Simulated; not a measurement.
**Cs_B in BP (F-43m), charge 0**

Aim: the structure, spin and electronic states of Cs_B in BP (F-43m) with charge 0. The model is a cell of 54 host atoms with 1 B taken out and 1 Cs put in.

Main program and level: unnamed code; plane-wave PAW DFT, r2SCAN; relaxation and single points of a defect supercell.

## (1) The starting structure

The cell holds 54 atoms: 26 B, 27 P and 1 Cs. Cell: a = 9.623 Å, b = 9.623 Å, c = 9.623 Å, α = 60.0°, β = 60.0°, γ = 60.0°. It derives from BP (space group F-43m). Nearest the centre at fractional (0.667, 0.333, 0.667): Cs47 at 0.00 Å, P22 at 1.96 Å, P40 at 1.96 Å, P24 at 1.96 Å, P28 at 1.96 Å, B41 at 3.21 Å, B35 at 3.21 Å, B29 at 3.21 Å.

Known beforehand: the electronic dielectric constant, 9.31, and the static one, 9.42, computed on the host (DFPT, PBEsol, on the r2SCAN cell), and a cell off the functional's own equilibrium shifts the ionic part.

The cell's shortest repeat is 9.6 Å.

## (2) Geometry, r2SCAN

Each atom starts 0.05 Å or so off its site in a random direction: a symmetric start keeps its symmetry, and would miss off-centre moves and Jahn–Teller distortions. Forces are taken on a 2×2×2 shifted mesh.

Contents of q0.relax/input.yaml:

```yaml
crystal:
  lattice:
    - [0.0, 6.80455623, 6.80455623]
    - [6.80455623, 0.0, 6.80455623]
    - [6.80455623, 6.80455623, 0.0]
  atoms:
    - { symbol: B, position: [0.0, 0.0, 0.0] }
    - { symbol: P, position: [0.25, 0.25, 0.25] }
    - { symbol: B, position: [0.0, 0.0, 0.33333333] }
    - { symbol: P, position: [0.25, 0.25, 0.58333333] }
    - { symbol: B, position: [0.0, 0.0, 0.66666667] }
    - { symbol: P, position: [0.25, 0.25, 0.91666667] }
    - { symbol: B, position: [0.0, 0.33333333, 0.0] }
    - { symbol: P, position: [0.25, 0.58333333, 0.25] }
    - { symbol: B, position: [0.0, 0.33333333, 0.33333333] }
    - { symbol: P, position: [0.25, 0.58333333, 0.58333333] }
    - { symbol: B, position: [0.0, 0.33333333, 0.66666667] }
    - { symbol: P, position: [0.25, 0.58333333, 0.91666667] }
    - { symbol: B, position: [0.0, 0.66666667, 0.0] }
    - { symbol: P, position: [0.25, 0.91666667, 0.25] }
    - { symbol: B, position: [0.0, 0.66666667, 0.33333333] }
    - { symbol: P, position: [0.25, 0.91666667, 0.58333333] }
    - { symbol: B, position: [0.0, 0.66666667, 0.66666667] }
    - { symbol: P, position: [0.25, 0.91666667, 0.91666667] }
    - { symbol: B, position: [0.33333333, 0.0, 0.0] }
    - { symbol: P, position: [0.58333333, 0.25, 0.25] }
    - { symbol: B, position: [0.33333333, 0.0, 0.33333333] }
    - { symbol: P, position: [0.58333333, 0.25, 0.58333333] }
    - { symbol: B, position: [0.33333333, 0.0, 0.66666667] }
    - { symbol: P, position: [0.58333333, 0.25, 0.91666667] }
    - { symbol: B, position: [0.33333333, 0.33333333, 0.0] }
    - { symbol: P, position: [0.58333333, 0.58333333, 0.25] }
    - { symbol: B, position: [0.33333333, 0.33333333, 0.33333333] }
    - { symbol: P, position: [0.58333333, 0.58333333, 0.58333333] }
    - { symbol: B, position: [0.33333333, 0.33333333, 0.66666667] }
    - { symbol: P, position: [0.58333333, 0.58333333, 0.91666667] }
    - { symbol: B, position: [0.33333333, 0.66666667, 0.0] }
    - { symbol: P, position: [0.58333333, 0.91666667, 0.25] }
    - { symbol: B, position: [0.33333333, 0.66666667, 0.33333333] }
    - { symbol: P, position: [0.58333333, 0.91666667, 0.58333333] }
    - { symbol: B, position: [0.33333333, 0.66666667, 0.66666667] }
    - { symbol: P, position: [0.58333333, 0.91666667, 0.91666667] }
    - { symbol: B, position: [0.66666667, 0.0, 0.0] }
    - { symbol: P, position: [0.91666667, 0.25, 0.25] }
    - { symbol: B, position: [0.66666667, 0.0, 0.33333333] }
    - { symbol: P, position: [0.91666667, 0.25, 0.58333333] }
    - { symbol: B, position: [0.66666667, 0.0, 0.66666667] }
    - { symbol: P, position: [0.91666667, 0.25, 0.91666667] }
    - { symbol: B, position: [0.66666667, 0.33333333, 0.0] }
    - { symbol: P, position: [0.91666667, 0.58333333, 0.25] }
    - { symbol: B, position: [0.66666667, 0.33333333, 0.33333333] }
    - { symbol: P, position: [0.91666667, 0.58333333, 0.58333333] }
    - { symbol: Cs, position: [0.66666667, 0.33333333, 0.66666667] }
    - { symbol: P, position: [0.91666667, 0.58333333, 0.91666667] }
    - { symbol: B, position: [0.66666667, 0.66666667, 0.0] }
    - { symbol: P, position: [0.91666667, 0.91666667, 0.25] }
    - { symbol: B, position: [0.66666667, 0.66666667, 0.33333333] }
    - { symbol: P, position: [0.91666667, 0.91666667, 0.58333333] }
    - { symbol: B, position: [0.66666667, 0.66666667, 0.66666667] }
    - { symbol: P, position: [0.91666667, 0.91666667, 0.91666667] }
  host:
    repeats: [3, 3, 3]
    atoms:
      - { symbol: B, position: [0.0, 0.0, 0.0] }
      - { symbol: P, position: [0.75, 0.75, 0.75] }
basis:
  ecutwfc: 500
  xc_grid: 2
hamiltonian:
  xc: r2scan
  pseudopotentials: { kind: paw, paw: { folder: soft_1 } }
kpoints:
  mp_grid: { grid: [2, 2, 2], shift: [0.5, 0.5, 0.5] }
scf:
  occupations: { method: fixed }
  max_iter: 80
output:
  forces: true
  charged_corrections:
    epsilon: 9.31
    static_epsilon: 9.42
    defect_position: [0.666667, 0.333333, 0.666667]
relax:
  f_tol: 0.02
  max_steps: 80
  random_displacement: { amplitude: 0.05, seed: 9075 }
checkpoint:
  write: "../q0.relax.run"
  compress: false
  write_wavefunctions: true
  write_every: 100000
```

Command:

```console
$ dft run input.yaml --threads 4 --pin off --max-ram 7536MiB --backend cpu --events-out ev --progress --plain --runs-dir out
```

Numbers of over 12 decimals in the logs are rounded to 6 here.

The log of the run:

```text
[... repeated set-up lines and file paths are left out, and long positions are rounded to six places ...]
Engine: dft, aarch64-unknown-linux-gnu
Pseudopotentials: kind: paw
Pseudopotential: B, paw, valence charge 3, recommended cutoff 500 eV (meta_gga), soft_1/B.paw
Pseudopotential: P, paw, valence charge 5, recommended cutoff 500 eV (meta_gga), soft_1/P.paw
Pseudopotential: Cs, paw, valence charge 9, recommended cutoff 500 eV (meta_gga), soft_1/Cs.paw
Functional definition: r2SCAN
  parameter k0 = 0.174
  parameter k1 = 0.065
  parameter a1 = 4.9479
  exchange = r2scan_x(k0 = k0, k1 = k1, a1 = a1)
  correlation = r2scan_c
Crystal: 54 atoms, lattice volume = 630.129 Å³
Basis set: ecut = 500 eV, 16049 PW (Γ), exchange–correlation on 144×144×144 points (8 copies of the dense FFT grid, shifted against one another)
Bands: 165, of which v1, the nominal top of the filled ones, is band 111 counted from 1 (110 counted from 0)
Symmetry: 1 space group operations
k-points: 4 of 8 (time reversal used)
Non-local potential: B, projectors of the file, l = 0: 2, l = 1: 2, l = 2: 1
Non-local potential: P, projectors of the file, l = 0: 2, l = 1: 2, l = 2: 1
Non-local potential: Cs, projectors of the file, l = 0: 3, l = 1: 2, l = 2: 2, l = 3: 2
PAW form: soft (Blöchl's): semilocal exchange-correlation on the pseudo side does not see the compensation charge
PAW frozen core: B, regenerated for the run's functional (the file was generated under x = pbe(κ = 0.804, μ = 0.219515), c = pbe(β = 0.066725))
PAW frozen core: P, regenerated for the run's functional (the file was generated under x = pbe(κ = 0.804, μ = 0.219515), c = pbe(β = 0.066725))
PAW frozen core: Cs, regenerated for the run's functional (the file was generated under x = pbe(κ = 0.804, μ = 0.219515), c = pbe(β = 0.066725))
PAW one-centre angular grid: B, 302 points (default); XC on 223 of its mesh's 2233 points in the sphere
PAW one-centre angular grid: P, 302 points (default); XC on 160 Gauss nodes
PAW one-centre angular grid: Cs, 302 points (default); XC on 160 Gauss nodes
Initial density: superposition of atomic densities (chi_scale 0.1, normalization cell, long waves kept (reshape's long-wave potential 0.05 eV rms))
Initial wavefunctions: pseudopotential atomic-orbital guess
Functional: x = r2scan, c = r2scan; τ floored in thin density (d = 2e-4 eV/Å³)
SCF iter   1: F=—  HF=-30260.840260 eV  |F-HF|=—  |Δ(HF+E_count)|=         —  Δρ=8.68e-2  dr2=6.64e1  dr2_τ=5.93e0  ethr=3.10e-3  ⟨swp⟩=6.5  Hψ=2813  notcnv=0  defer=208
preconditioner: auto → Resta (q_TF=auto, 2.293 Å⁻¹)  ε∞=4.6  [insulator: Δε(μ)=0.186 eV  Ē_g=11.642 eV  n_scr=136 (ndim 8)  ℏωp=21.9 eV  f_vac=0.000  ε∞_Penn≈4.6]
SCF iter   2: F=—  HF=-30248.575787 eV  |F-HF|=—  |Δ(HF+E_count)|=    1.23e1  Δρ=4.32e-2  dr2=1.18e1  dr2_τ=2.77e-1  ethr=3.10e-3  ⟨swp⟩=4.0  Hψ=1204  notcnv=0  defer=204
SCF iter   3: F=—  HF=-30247.445645 eV  |F-HF|=—  |Δ(HF+E_count)|=    1.13e0  Δρ=1.10e-2  dr2=8.72e-1  dr2_τ=3.44e-2  ethr=3.10e-3  ⟨swp⟩=3.0  Hψ=1152  notcnv=0  defer=201
SCF iter   4: F=—  HF=-30247.438345 eV  |F-HF|=—  |Δ(HF+E_count)|=   7.30e-3  Δρ=2.54e-3  dr2=8.95e-2  dr2_τ=6.02e-3  ethr=3.93e-4  ⟨swp⟩=4.5  Hψ=976  notcnv=0  defer=208
SCF iter   5: F=—  HF=-30247.436745 eV  |F-HF|=—  |Δ(HF+E_count)|=   1.60e-3  Δρ=8.68e-4  dr2=7.39e-3  dr2_τ=3.06e-4  ethr=4.03e-5  ⟨swp⟩=4.2  Hψ=1000  notcnv=0  defer=208
SCF iter   6: F=—  HF=-30247.437424 eV  |F-HF|=—  |Δ(HF+E_count)|=   6.78e-4  Δρ=2.86e-4  dr2=1.10e-3  dr2_τ=4.71e-5  ethr=3.33e-6  ⟨swp⟩=2.8  Hψ=851  notcnv=0  defer=208
SCF iter   7: F=—  HF=-30247.437401 eV  |F-HF|=—  |Δ(HF+E_count)|=   2.27e-5  Δρ=7.39e-5  dr2=4.46e-5  dr2_τ=1.94e-6  ethr=4.97e-7  ⟨swp⟩=3.0  Hψ=756  notcnv=0  defer=208
SCF iter   8: F=-30247.437405 eV  HF=-30247.437406 eV  |F-HF|=4.62e-7  |Δ(HF+E_count)|=   4.74e-6  Δρ=2.03e-5  dr2=2.39e-6  dr2_τ=1.43e-7  ethr=4.50e-9  ⟨swp⟩=6.0  Hψ=2315  notcnv=0
SCF 1 converged in 8 iterations: F = -30247.437405 eV  dr2 = 2.39e-6
  greatest PAW one-centre occupation: 0.909 electrons in one spin orbital (limit 2), on the Cs atom at site 46 (counted from 0), in its partial waves of l = 0
relax step   1: F+E_penalty+E_count = -30247.43740540 eV  Δ(F+E_penalty+E_count) = +0.000e0 eV  max|allowed force component| = 1.132e1 eV/Å  Δτ_max = 0.0000 Å  (8 SCF iters, dr2 threshold 1.00e-5 eV, accepted)
[... the SCF cycles and remarks between the steps are left out from here to the last step ...]
relax step   2: F+E_penalty+E_count = -30257.96721244 eV  Δ(F+E_penalty+E_count) = -1.053e1 eV  max|allowed force component| = 7.144e0 eV/Å  Δτ_max = 0.1998 Å  (6 SCF iters, dr2 threshold 1.00e-4 eV, accepted)
relax step   3: F+E_penalty+E_count = -30263.39126648 eV  Δ(F+E_penalty+E_count) = -5.424e0 eV  max|allowed force component| = 3.922e0 eV/Å  Δτ_max = 0.1949 Å  (6 SCF iters, dr2 threshold 1.00e-4 eV, accepted)
relax step   4: F+E_penalty+E_count = -30266.50406398 eV  Δ(F+E_penalty+E_count) = -3.113e0 eV  max|allowed force component| = 1.976e0 eV/Å  Δτ_max = 0.1948 Å  (6 SCF iters, dr2 threshold 1.00e-4 eV, accepted)
relax step   5: F+E_penalty+E_count = -30267.61386807 eV  Δ(F+E_penalty+E_count) = -1.110e0 eV  max|allowed force component| = 8.920e-1 eV/Å  Δτ_max = 0.1949 Å  (8 SCF iters, dr2 threshold 1.00e-4 eV, accepted)
relax step   6: F+E_penalty+E_count = -30267.77965346 eV  Δ(F+E_penalty+E_count) = -1.658e-1 eV  max|allowed force component| = 6.146e-1 eV/Å  Δτ_max = 0.2000 Å  (7 SCF iters, dr2 threshold 1.00e-4 eV, accepted)
relax step   7: F+E_penalty+E_count = -30267.83879823 eV  Δ(F+E_penalty+E_count) = -5.914e-2 eV  max|allowed force component| = 6.638e-1 eV/Å  Δτ_max = 0.1664 Å  (7 SCF iters, dr2 threshold 7.70e-5 eV, accepted)
relax step   8: F+E_penalty+E_count = -30267.91901653 eV  Δ(F+E_penalty+E_count) = -8.022e-2 eV  max|allowed force component| = 7.371e-2 eV/Å  Δτ_max = 0.0670 Å  (5 SCF iters, dr2 threshold 1.00e-4 eV, accepted)
relax step   9: F+E_penalty+E_count = -30267.92118879 eV  Δ(F+E_penalty+E_count) = -2.172e-3 eV  max|allowed force component| = 7.440e-2 eV/Å  Δτ_max = 0.0235 Å  (7 SCF iters, accepted)
relax step  10: F+E_penalty+E_count = -30267.91656277 eV  Δ(F+E_penalty+E_count) = +4.626e-3 eV  max|allowed force component| = 1.651e-1 eV/Å  Δτ_max = 0.0294 Å  (7 SCF iters, rejected (line search))
relax step  11: F+E_penalty+E_count = -30267.92395208 eV  Δ(F+E_penalty+E_count) = -2.763e-3 eV  max|allowed force component| = 4.221e-2 eV/Å  Δτ_max = 0.0144 Å  (7 SCF iters, accepted)
relax step  12: F+E_penalty+E_count = -30267.92476908 eV  Δ(F+E_penalty+E_count) = -8.170e-4 eV  max|allowed force component| = 5.342e-2 eV/Å  Δτ_max = 0.0110 Å  (6 SCF iters, dr2 threshold 5.74e-7 eV, accepted)
relax step  13: F+E_penalty+E_count = -30267.92539286 eV  Δ(F+E_penalty+E_count) = -6.238e-4 eV  max|allowed force component| = 3.700e-2 eV/Å  Δτ_max = 0.0032 Å  (5 SCF iters, dr2 threshold 9.19e-7 eV, accepted)
relax step  14: F+E_penalty+E_count = -30267.92592811 eV  Δ(F+E_penalty+E_count) = -5.352e-4 eV  max|allowed force component| = 8.185e-3 eV/Å  Δτ_max = 0.0076 Å  (6 SCF iters, dr2 threshold 6.56e-7 eV, accepted)
iter 1 solved again at ethr=9.05e-11 eV; its pass at ethr=3.10e-3 eV (dr2=2.01e-7 eV) is discarded
SCF iter   1: F=—  HF=-30267.925928 eV  |F-HF|=—  |Δ(HF+E_count)|=         —  Δρ=5.43e-6  dr2=2.01e-7  dr2_τ=3.83e-9  ethr=9.05e-11  ⟨swp⟩=1.0  Hψ=1552  notcnv=0  defer=207
SCF iter   2: F=-30267.925928 eV  HF=-30267.925928 eV  |F-HF|=1.08e-8  |Δ(HF+E_count)|=   3.68e-8  Δρ=3.36e-6  dr2=6.84e-8  dr2_τ=1.33e-9  ethr=4.50e-11  ⟨swp⟩=3.0  Hψ=1922  notcnv=0
SCF 15 converged in 2 iterations: F = -30267.925928 eV  dr2 = 6.84e-8
relax step  15: F+E_penalty+E_count = -30267.92592816 eV  Δ(F+E_penalty+E_count) = -5.584e-8 eV  max|allowed force component| = 8.330e-3 eV/Å  Δτ_max = 0.0000 Å  (2 SCF iters, accepted)
NSCF: frozen V_eff on 4 k-points
the band table was solved once a step of the walk had ended and its energy, with any forces and stress, was formed, with the checks that follow a solve (4004 applications of the Hamiltonian). They found nothing against the state; [...]
iter 1 solved again at ethr=3.09e-11 eV; its pass at ethr=3.10e-3 eV (dr2=6.85e-8 eV) is discarded
SCF iter   1: F=—  HF=-30267.925928 eV  |F-HF|=—  |Δ(HF+E_count)|=         —  Δρ=3.36e-6  dr2=6.85e-8  dr2_τ=1.33e-9  ethr=3.09e-11  ⟨swp⟩=1.0  Hψ=1836  notcnv=0
SCF iter   2: F=-30267.925928 eV  HF=-30267.925928 eV  |F-HF|=6.72e-9  |Δ(HF+E_count)|=   1.85e-8  Δρ=2.13e-6  dr2=2.68e-8  dr2_τ=4.81e-10  ethr=3.09e-11  ⟨swp⟩=4.0  Hψ=1505  notcnv=0
SCF 16 converged in 2 iterations: F = -30267.925928 eV  dr2 = 2.68e-8
NSCF: frozen V_eff on 4 k-points
the band table was solved once a step of the walk had ended and its energy, with any forces and stress, was formed, with the checks that follow a solve (2480 applications of the Hamiltonian). They found nothing against the state; [...]
SCF converged after 2 iterations
Free energy (F): -30267.925928 eV
Harris-Foulkes:  -30267.925928 eV  (|F-HF|=6.72e-9)
Internal energy: -30267.925928 eV  (E = F + TS)
E sigma→0 (E₀):  -30267.925928 eV
Fermi energy:    10.665115 eV
--- Per-component energies (eV) ---
  E_band       = 598.942575
  E_kinetic    = 3400.106220
  E_local      = -1654.480663  (includes V_loc(G=0)·N_el)
  E_nonlocal   = 1068.281819
  E_hartree    = 500.088297
  E_xc         = -2892.893892
  E_vxc        = -3075.313896  (∫ρ·V_xc dr)
  E_paw        = -22440.087874  (= ΣΔE_a)
  E_vpaw       = -279.654163  (= ΣTr[D̂ρ^β])
  E_aug_tail   = 0.000001  (compensation charges beyond the density's cutoff)
  E_vtau       = 139.826780  (kinetic-family band-sum trace: ∫τ·v_τ [+ j·A + Jᵃ·Aᵃ] dr)
  E_ewald      = -8246.057476
  E_core_change = -2.882358  (= ΣΔE_core)
  E_smearing   = -0.000000  (= −TS)
  E_closure    = -0.000000  (closes the sum)
  Σ components = -30267.925928   (vs F -30267.925928, Δ=0.00e0)
--- Forces (eV/Å), atoms counted from 1 ---
  atom   1  B     -0.00118529    -0.00037207     0.00045584
  atom   2  P     -0.00437093     0.00466093     0.00103906
  [... 19 atoms left out ...]
  atom  22  P     -0.00283092    -0.00156433     0.00381823
  [... 1 atom left out ...]
  atom  24  P      0.00158347    -0.00190116     0.00291898
  atom  25  B     -0.00091826     0.00221472     0.00029363
  [... 2 atoms left out ...]
  atom  28  P      0.00027194    -0.00014450    -0.00496090
  atom  29  B     -0.00113816    -0.00211424    -0.00239274
  [... 5 atoms left out ...]
  atom  35  B     -0.00070922     0.00089252     0.00352765
  [... 4 atoms left out ...]
  atom  40  P     -0.00304012     0.00681416     0.00246549
  atom  41  B      0.00121294    -0.00190347    -0.00188660
  [... 3 atoms left out ...]
  atom  45  B      0.00220992    -0.00003054    -0.00097041
  [... 1 atom left out ...]
  atom  47  Cs     0.00245835    -0.00226628    -0.00222759
  [... 7 atoms left out ...]
  max |Σ_I F_I| component: 2.84e-3 eV/Å
--- Band table (eV) ---
  k-point 0: bands = ["-12.3405", "-6.6659", "-5.7149", "-5.2605", [... 157 left out ...] "15.9930", "16.7526", "16.8901", "16.9264"]
  k-point 1: bands = ["-12.3403", "-6.4424", "-5.9703", "-5.6236", [... 157 left out ...] "16.0670", "16.0983", "16.1849", "16.2575"]
  [... further k-points left out ...]
--- Relaxed structure (15 steps of the walk, 14 accepted, 0 SCFs on fresh bases) ---
  F+E_penalty+E_count = -30267.92592816 eV   max|allowed force component| = 8.330e-3 eV/Å
  atoms:
    - { symbol: B, position: [0.000291, 3.163653207710821e-5, 0.001401] }
    - { symbol: P, position: [0.246967, 0.253813, 0.251098] }
    [... 19 atoms left out ...]
    - { symbol: P, position: [0.546013, 0.214297, 0.549088] }
    [... 1 atom left out ...]
    - { symbol: P, position: [0.552975, 0.215766, 1.011393] }
    - { symbol: B, position: [0.328175, 0.335034, 0.003154] }
    [... 2 atoms left out ...]
    - { symbol: P, position: [0.554643, 0.672483, 0.552006] }
    - { symbol: B, position: [0.327271, 0.336603, 0.670515] }
    [... 5 atoms left out ...]
    - { symbol: B, position: [0.328682, 0.669484, 0.668638] }
    [... 4 atoms left out ...]
    - { symbol: P, position: [1.014961, 0.217122, 0.551466] }
    - { symbol: B, position: [0.669073, -0.006803, 0.670782] }
    [... 3 atoms left out ...]
    - { symbol: B, position: [0.668609, 0.336735, 0.327751] }
    [... 1 atom left out ...]
    - { symbol: Cs, position: [0.667625, 0.327993, 0.665152] }
    [... 7 atoms left out ...]
```

The job ended after 4.9 min (4 threads of Arm Neoverse V2, shared host; peak memory 3.1 GiB; 19 min of CPU time).

Relaxation path:

```tsv
step	energy less that of the first step (eV)	largest force component (eV/Å)
1	0.0000	11.3220
2	-10.5298	7.1443
3	-15.9539	3.9220
4	-19.0667	1.9757
5	-20.1765	0.8920
6	-20.3422	0.6146
7	-20.4014	0.6638
8	-20.4816	0.0737
9	-20.4838	0.0744
10	-20.4792	0.1651
11	-20.4865	0.0422
12	-20.4874	0.0534
13	-20.4880	0.0370
14	-20.4885	0.0082
15	-20.4885	0.0083
```

Relaxation step 10 was tried and not accepted.

The atoms that moved most (Å, from the sites as typed, ahead of the random displacement, the mean shift of all atoms taken out):

```tsv
atom	dx	dy	dz	length
P22	-0.484	-0.491	-0.497	0.850
P40	-0.448	0.448	0.445	0.774
P24	0.404	0.434	-0.440	0.738
P28	0.386	-0.412	0.411	0.698
Cs47	-0.054	-0.008	-0.030	0.063
B41	-0.026	0.040	-0.030	0.057
B5	-0.023	0.031	-0.038	0.054
B37	-0.038	0.028	-0.024	0.053
```

The largest force component ends at 0.0083 eV/Å, within the tolerance of 0.02 eV/Å. The energy fell by 20.49 eV, counted from the randomly displaced start.

Neighbours of Cs47 at the end:

```tsv
atom	distance (Å)
P28	2.707
P24	2.721
P40	2.730
P22	2.761
B41	3.188
B45	3.201
B29	3.209
B5	3.213
B9	3.224
B37	3.229
B51	3.255
B25	3.260
B11	3.263
```

(Continued in part 2 of 2.)

[Logs are printed without paths, hosts, clocks, repeated set-up lines and the standing remarks that a program may print on its own settings, such as how far it seeks lower states.]

[Hosts, paths, dates, database ids (printed as entryN), source tags and the programs' standing remarks are cut or masked in the printed files.]

[A defect's name tells the site on which it was built; relaxed atoms can leave that site.]

[For some hosts the program warned that the k-mesh of the response run may be too coarse for force constants and the static dielectric constant; such warnings are not shown here.]
